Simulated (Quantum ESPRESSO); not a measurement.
# LiBr (Fm-3m): phonons against volume, part 2 of 8

Wanted: mode Grüneisen parameters of LiBr and a free-energy fit over volumes.

Experimental results on record:
- volume expansion coefficient 149.4 1e-6/K and heat capacity C_P per formula unit 48.9 J/mol/K near room temperature (given in “High-Throughput Prediction of Finite-Temperature Properties using the Quasi-Harmonic Approximation”, 2016, arXiv:1603.06924)
- volume expansion coefficient 146.7 1e-6/K near room temperature (given in “Descriptors for thermal expansion in solids”, 2017, arXiv:1701.03966)

Quantum ESPRESSO 7.5; DFT LDA, scalar-relativistic, plane waves, PseudoDojo norm-conserving pseudopotentials.

So far. Step 2 (Probe on a coarse mesh): The start is under -2.8 GPa at this level and looks like an insulator or semiconductor on this mesh.

## 3. Finding the static equilibrium

Phonons are second derivatives about a minimum, so cell and atoms are relaxed first, inside the symmetry of the start.

relax.in

```
 &control
    calculation='vc-relax',
    prefix='x',
    outdir='./tmp',
    pseudo_dir='./pseudo',
    tprnfor=.true.,
    tstress=.true.,
    forc_conv_thr=2.0d-05,
    etot_conv_thr=1.0d-07,
    nstep=40,
 /
 &system
    ibrav=0,
    nat=2,
    ntyp=2,
    ecutwfc=74.0,
    occupations='fixed',
    nbnd=7,
 /
 &electrons
    conv_thr=1.0d-11,
    mixing_beta=0.7,
    electron_maxstep=100,
 /
 &ions
 /
 &cell
    press_conv_thr=0.1,
 /
ATOMIC_SPECIES
 Li      6.9400  Li.upf
 Br     79.9040  Br.upf
CELL_PARAMETERS angstrom
     0.000000000    2.750650000    2.750650000
     2.750650000    0.000000000    2.750650000
     2.750650000    2.750650000    0.000000000
ATOMIC_POSITIONS crystal
 Li     0.000000000   0.000000000   0.000000000
 Br     0.500000000   0.500000000   0.500000000
K_POINTS automatic
 8 8 8 0 0 0
```

On the command line:

```bash
$ OMP_NUM_THREADS=1 mpirun -n 8 pw.x -nk 8 -in relax.in > relax.out
```

The log of the run:

```text
[banner, memory and clock lines left out]
Program PWSCF v.7.5

     Message from routine setup:
     using ibrav=0 with symmetry is DISCOURAGED, use correct ibrav instead

     G-vector sticks info

     bravais-lattice index     =            0
     lattice parameter (alat)  =       7.3510  a.u.
     unit-cell volume          =     280.8876 (a.u.)^3
     number of atoms/cell      =            2
     number of atomic types    =            2
     number of electrons       =        10.00
     number of Kohn-Sham states=            7
     kinetic-energy cutoff     =      74.0000  Ry
     charge density cutoff     =     296.0000  Ry
     scf convergence threshold =      1.0E-11
     mixing beta               =       0.7000
     number of iterations used =            8  plain     mixing
     energy convergence thresh.=      1.0E-07
     force convergence thresh. =      2.0E-05
     press convergence thresh. =      1.0E-01
     Exchange-correlation= SLA  PW   NOGX NOGC
                           (   1   4   0   0   0   0   0)
     nstep                     =           40

     celldm(1)=   7.351047  celldm(2)=   0.000000  celldm(3)=   0.000000
     celldm(4)=   0.000000  celldm(5)=   0.000000  celldm(6)=   0.000000

     crystal axes: (cart. coord. in units of alat)
               a(1) = (   0.000000   0.707107   0.707107 )
               a(2) = (   0.707107   0.000000   0.707107 )
               a(3) = (   0.707107   0.707107   0.000000 )

     reciprocal axes: (cart. coord. in units 2 pi/alat)
               b(1) = ( -0.707107  0.707107  0.707107 )
               b(2) = (  0.707107 -0.707107  0.707107 )
               b(3) = (  0.707107  0.707107 -0.707107 )

     PseudoPot. # 1 for Li read from file:
     ./pseudo/Li.upf
     Pseudo is Norm-conserving, Zval =  3.0
     Using radial grid of 1944 points,  4 beta functions with:
                l(1) =   0
                l(2) =   0
                l(3) =   1
                l(4) =   1

     PseudoPot. # 2 for Br read from file:
     ./pseudo/Br.upf
     Pseudo is Norm-conserving + core correction, Zval =  7.0
     Using radial grid of 1084 points,  6 beta functions with:
                l(1) =   0
                l(2) =   0
                l(3) =   1
                l(4) =   1
                l(5) =   2
                l(6) =   2

     atomic species   valence    mass     pseudopotential
     Li                3.00     6.94000     Li( 1.00)
     Br                7.00    79.90400     Br( 1.00)

     48 Sym. Ops., with inversion, found

   Cartesian axes

     site n.     atom                  positions (alat units)
         1        Li     tau(   1) = (   0.0000000   0.0000000   0.0000000  )
         2        Br     tau(   2) = (   0.7071068   0.7071068   0.7071068  )

     number of k points=    29
                       cart. coord. in units 2pi/alat
        k(    1) = (   0.0000000   0.0000000   0.0000000), wk =   0.0039062
        k(    2) = (   0.0883883   0.0883883  -0.0883883), wk =   0.0312500
        k(    3) = (   0.1767767   0.1767767  -0.1767767), wk =   0.0312500
        k(    4) = (   0.2651650   0.2651650  -0.2651650), wk =   0.0312500
        k(    5) = (  -0.3535534  -0.3535534   0.3535534), wk =   0.0156250
        k(    6) = (   0.1767767   0.0000000   0.0000000), wk =   0.0234375
        k(    7) = (   0.2651650   0.0883883  -0.0883883), wk =   0.0937500
        k(    8) = (   0.3535534   0.1767767  -0.1767767), wk =   0.0937500
        k(    9) = (  -0.2651650  -0.4419417   0.4419417), wk =   0.0937500
        k(   10) = (  -0.1767767  -0.3535534   0.3535534), wk =   0.0937500
        k(   11) = (  -0.0883883  -0.2651650   0.2651650), wk =   0.0937500
        k(   12) = (   0.0000000  -0.1767767   0.1767767), wk =   0.0468750
        k(   13) = (   0.3535534   0.0000000   0.0000000), wk =   0.0234375
        k(   14) = (   0.4419417   0.0883883  -0.0883883), wk =   0.0937500
        k(   15) = (  -0.1767767  -0.5303301   0.5303301), wk =   0.0937500
        k(   16) = (  -0.0883883  -0.4419417   0.4419417), wk =   0.0937500
[...]
Dense  grid:    24045 G-vectors     FFT dimensions: (  45,  45,  45)

     Initial potential from superposition of free atoms

     starting charge       9.9953, renormalised to      10.0000
     Starting wfcs are    6 randomized atomic wfcs +    1 random wfcs

     per-process dynamical memory:    21.0 Mb

     Self-consistent Calculation

     iteration #  1     ecut=    74.00 Ry     beta= 0.70
     Davidson diagonalization with overlap
     ethr =  1.00E-02,  avg # of iterations =  4.7

     Threshold (ethr) on eigenvalues was too large:
     Diagonalizing with lowered threshold

     Davidson diagonalization with overlap
     ethr =  1.01E-04,  avg # of iterations =  4.0

     total energy              =     -46.02687140 Ry
     estimated scf accuracy    <       0.00967461 Ry

     iteration #  2     ecut=    74.00 Ry     beta= 0.70
     Davidson diagonalization with overlap
     ethr =  9.67E-05,  avg # of iterations =  2.0

     total energy              =     -46.02878405 Ry
     estimated scf accuracy    <       0.00103288 Ry

     iteration #  3     ecut=    74.00 Ry     beta= 0.70
     Davidson diagonalization with overlap
     ethr =  1.03E-05,  avg # of iterations =  2.9

     total energy              =     -46.02898672 Ry
     estimated scf accuracy    <       0.00004484 Ry

     iteration #  4     ecut=    74.00 Ry     beta= 0.70
     Davidson diagonalization with overlap
     ethr =  4.48E-07,  avg # of iterations =  3.3

     total energy              =     -46.02898824 Ry
     estimated scf accuracy    <       0.00000139 Ry

     iteration #  5     ecut=    74.00 Ry     beta= 0.70
     Davidson diagonalization with overlap
     ethr =  1.39E-08,  avg # of iterations =  2.0

     total energy              =     -46.02898869 Ry
     estimated scf accuracy    <       0.00000007 Ry

     iteration #  6     ecut=    74.00 Ry     beta= 0.70
     Davidson diagonalization with overlap
     ethr =  7.06E-10,  avg # of iterations =  2.3

     total energy              =     -46.02898870 Ry
     estimated scf accuracy    <          1.1E-10 Ry

     iteration #  7     ecut=    74.00 Ry     beta= 0.70
     Davidson diagonalization with overlap
     ethr =  1.14E-12,  avg # of iterations =  3.9

     total energy              =     -46.02898870 Ry
     estimated scf accuracy    <          7.4E-11 Ry

     iteration #  8     ecut=    74.00 Ry     beta= 0.70
     Davidson diagonalization with overlap
     ethr =  7.37E-13,  avg # of iterations =  2.3

     End of self-consistent calculation

[...]
a(3) = (   0.682455   0.682455  -0.000000 )

     reciprocal axes: (cart. coord. in units 2 pi/alat)
               b(1) = ( -0.732649  0.732649  0.732649 )
               b(2) = (  0.732649 -0.732649  0.732649 )
               b(3) = (  0.732649  0.732649 -0.732649 )

     PseudoPot. # 1 for Li read from file:
     ./pseudo/Li.upf
     Pseudo is Norm-conserving, Zval =  3.0
     Using radial grid of 1944 points,  4 beta functions with:
                l(1) =   0
                l(2) =   0
                l(3) =   1
                l(4) =   1

     PseudoPot. # 2 for Br read from file:
     ./pseudo/Br.upf
     Pseudo is Norm-conserving + core correction, Zval =  7.0
     Using radial grid of 1084 points,  6 beta functions with:
                l(1) =   0
                l(2) =   0
                l(3) =   1
                l(4) =   1
                l(5) =   2
                l(6) =   2

     atomic species   valence    mass     pseudopotential
     Li                3.00     6.94000     Li( 1.00)
     Br                7.00    79.90400     Br( 1.00)

     48 Sym. Ops., with inversion, found

   Cartesian axes

     site n.     atom                  positions (alat units)
         1        Li     tau(   1) = (  -0.0000000  -0.0000000   0.0000000  )
         2        Br     tau(   2) = (   0.6824550   0.6824550   0.6824550  )

     number of k points=    29
                       cart. coord. in units 2pi/alat
[...]
k(   22) = (   0.3663245   0.1831623   0.0000000), wk =   0.0937500
        k(   23) = (  -0.2747434  -0.4579056   0.6410679), wk =   0.1875000
        k(   24) = (  -0.1831623  -0.3663245   0.5494868), wk =   0.0937500
        k(   25) = (  -0.1831623  -0.5494868   0.7326490), wk =   0.0937500
        k(   26) = (  -0.0915811  -0.4579056   0.6410679), wk =   0.1875000
        k(   27) = (   0.0000000  -0.3663245   0.5494868), wk =   0.0937500
        k(   28) = (  -0.7326490   0.1831623   0.0000000), wk =   0.0468750
        k(   29) = (  -0.7326490   0.3663245   0.0000000), wk =   0.0234375

     Dense  grid:    21595 G-vectors     FFT dimensions: (  40,  40,  40)

     Initial potential from superposition of free atoms

     starting charge       9.9953, renormalised to      10.0000
     Starting wfcs are    6 randomized atomic wfcs +    1 random wfcs

     per-process dynamical memory:    18.7 Mb

     Self-consistent Calculation

[...]
c_bands:  1 eigenvalues not converged
[...]
total energy              =     -46.03047512 Ry
[...]
iteration #  2     ecut=    74.00 Ry     beta= 0.70
     Davidson diagonalization with overlap
     ethr =  7.83E-05,  avg # of iterations =  2.2

     total energy              =     -46.03184071 Ry
     estimated scf accuracy    <       0.00066159 Ry

     iteration #  3     ecut=    74.00 Ry     beta= 0.70
     Davidson diagonalization with overlap
     ethr =  6.62E-06,  avg # of iterations =  2.1

     total energy              =     -46.03196176 Ry
     estimated scf accuracy    <       0.00003765 Ry

     iteration #  4     ecut=    74.00 Ry     beta= 0.70
     Davidson diagonalization with overlap
     ethr =  3.77E-07,  avg # of iterations =  1.6

     total energy              =     -46.03196285 Ry
     estimated scf accuracy    <       0.00000088 Ry

     iteration #  5     ecut=    74.00 Ry     beta= 0.70
     Davidson diagonalization with overlap
     ethr =  8.84E-09,  avg # of iterations =  2.0

     total energy              =     -46.03196316 Ry
     estimated scf accuracy    <       0.00000009 Ry

     iteration #  6     ecut=    74.00 Ry     beta= 0.70
     Davidson diagonalization with overlap
     ethr =  8.77E-10,  avg # of iterations =  2.0

     total energy              =     -46.03196318 Ry
     estimated scf accuracy    <          6.3E-10 Ry

     iteration #  7     ecut=    74.00 Ry     beta= 0.70
     Davidson diagonalization with overlap
     ethr =  6.35E-12,  avg # of iterations =  2.2

     total energy              =     -46.03196318 Ry
     estimated scf accuracy    <          1.6E-12 Ry

     iteration #  8     ecut=    74.00 Ry     beta= 0.70
     Davidson diagonalization with overlap
     ethr =  1.00E-13,  avg # of iterations =  2.5

     total energy              =     -46.03196318 Ry
     estimated scf accuracy    <          4.9E-13 Ry

     iteration #  9     ecut=    74.00 Ry     beta= 0.70
     Davidson diagonalization with overlap
     ethr =  1.00E-13,  avg # of iterations =  1.0

     End of self-consistent calculation

          k = 0.0000 0.0000 0.0000 (  2733 PWs)   bands (ev):

[...]
k = 0.1832 0.1832-0.1832 (  2716 PWs)   bands (ev):

[...]
k = 0.2747 0.2747-0.2747 (  2725 PWs)   bands (ev):

[...]
k = 0.1832 0.0000-0.0000 (  2721 PWs)   bands (ev):

[...]
k = 0.2747 0.0916-0.0916 (  2723 PWs)   bands (ev):

[...]
k = 0.3663 0.1832-0.1832 (  2718 PWs)   bands (ev):

[...]
k = 0.3663 0.0000-0.0000 (  2706 PWs)   bands (ev):

[...]
k = 0.4579 0.0916-0.0916 (  2725 PWs)   bands (ev):

[...]
k =-0.0916-0.4579 0.4579 (  2713 PWs)   bands (ev):

[...]
k =-0.0000-0.3663 0.3663 (  2720 PWs)   bands (ev):

[...]
k = 0.5495 0.0000-0.0000 (  2730 PWs)   bands (ev):

[...]
k =-0.0916-0.6411 0.6411 (  2716 PWs)   bands (ev):

[...]
k = 0.0000-0.5495 0.5495 (  2702 PWs)   bands (ev):

[...]
k =-0.7326-0.0000 0.0000 (  2698 PWs)   bands (ev):

[...]
k = 0.3663 0.1832 0.0000 (  2714 PWs)   bands (ev):

   -40.4347 -10.6874   0.5309   1.6337   2.3166  10.1590  10.8165

          k =-0.2747-0.4579 0.6411 (  2713 PWs)   bands (ev):

   -40.4340 -10.4932  -0.0825   1.2104   2.1161   9.9333  10.6233

          k =-0.1832-0.3663 0.5495 (  2710 PWs)   bands (ev):

   -40.4338 -10.4078  -0.3513   1.0967   2.0031   9.7338  10.6046

          k =-0.1832-0.5495 0.7326 (  2719 PWs)   bands (ev):

   -40.4338 -10.4030  -0.1903   1.1314   1.6446   9.7976  10.5982

          k =-0.0916-0.4579 0.6411 (  2716 PWs)   bands (ev):

   -40.4335 -10.3151  -0.1840   0.5768   1.5911   9.9259  11.5406

          k = 0.0000-0.3663 0.5495 (  2709 PWs)   bands (ev):

   -40.4336 -10.3545   0.0687   0.3527   1.8095  10.1117  11.2411

          k =-0.7326 0.1832 0.0000 (  2720 PWs)   bands (ev):

   -40.4334 -10.2729  -0.4923   0.9425   1.3691   9.5336  10.3558

          k =-0.7326 0.3663 0.0000 (  2720 PWs)   bands (ev):

   -40.4334 -10.2770   0.1405   0.1405   1.3787  10.9996  11.2792

     highest occupied, lowest unoccupied level (ev):     2.7482    7.9000

!    total energy              =     -46.03196318 Ry
     estimated scf accuracy    <          1.8E-14 Ry

     The total energy is the sum of the following terms:
     one-electron contribution =      -7.34874280 Ry
     hartree contribution      =       6.00620553 Ry
     xc contribution           =     -13.62447072 Ry
     ewald contribution        =     -31.06495519 Ry

     convergence has been achieved in   9 iterations

     Forces acting on atoms (cartesian axes, Ry/au):

     atom    1 type  1   force =    -0.00000000    0.00000000    0.00000000
     atom    2 type  2   force =     0.00000000   -0.00000000   -0.00000000

     Total force =     0.000000     Total SCF correction =     0.000000

     Computing stress (Cartesian axis) and pressure

          total   stress  (Ry/bohr**3)                   (kbar)     P=       -0.10
  -0.00000069  -0.00000000  -0.00000000           -0.10       -0.00       -0.00
  -0.00000000  -0.00000069  -0.00000000           -0.00       -0.10       -0.00
  -0.00000000  -0.00000000  -0.00000069           -0.00       -0.00       -0.10

     XML data file, charge density, pseudopotentials, collected wavefunctions
```

The job ended after 15 s (8 MPI ranks of Arm Neoverse V1, shared host; 2 min of CPU time).

The steps of the relaxation:

```csv
step,energy less that of the first step (eV),largest force (eV/Å),volume (Å³)
1,0.0000,0.0000,41.62
2,-0.0099,0.0000,41.03
3,-0.0223,0.0000,40.15
4,-0.0352,0.0000,38.85
5,-0.0405,0.0000,37.24
6,-0.0406,0.0000,37.43
7,-0.0406,0.0000,37.42
8,-0.0405,0.0000,37.42
```

```csv
"conventional cell, symmetrised",before,after,change
a (Å),5.501,5.310,-3.5 %
b (Å),5.501,5.310,-3.5 %
c (Å),5.501,5.310,-3.5 %
volume (Å³/atom),20.81,18.71,-10.1 %
```

Final coordinates:

```
Li Br
1.0
     0.00000    2.65475    2.65475
     2.65475    0.00000    2.65475
     2.65475    2.65475    0.00000
Li Br
1 1
Direct
  0.00000 0.00000 0.00000
  0.50000 0.50000 0.50000
```

This step gave:

```yaml
volume_per_atom: 18.71 Å³
pressure: -0.01 GPa
gap_on_the_k_mesh: 5.152 eV
```

After the last step pw.x solved the final cell once more on a basis chosen for it, which moves the energy without moving the atoms.

[end of part 2 of 8]

[Logs are printed without paths, hosts, clocks, repeated set-up lines and the standing remarks that a program may print on its own settings, such as how far it seeks lower states.]

[Hosts, paths, dates, database ids (printed as entryN), source tags and the programs' standing remarks are cut or masked in the printed files.]

[A step with changed settings may run another functional than the one named; its input shows which.]

[Of the runs on displaced cells, only some may be shown.]
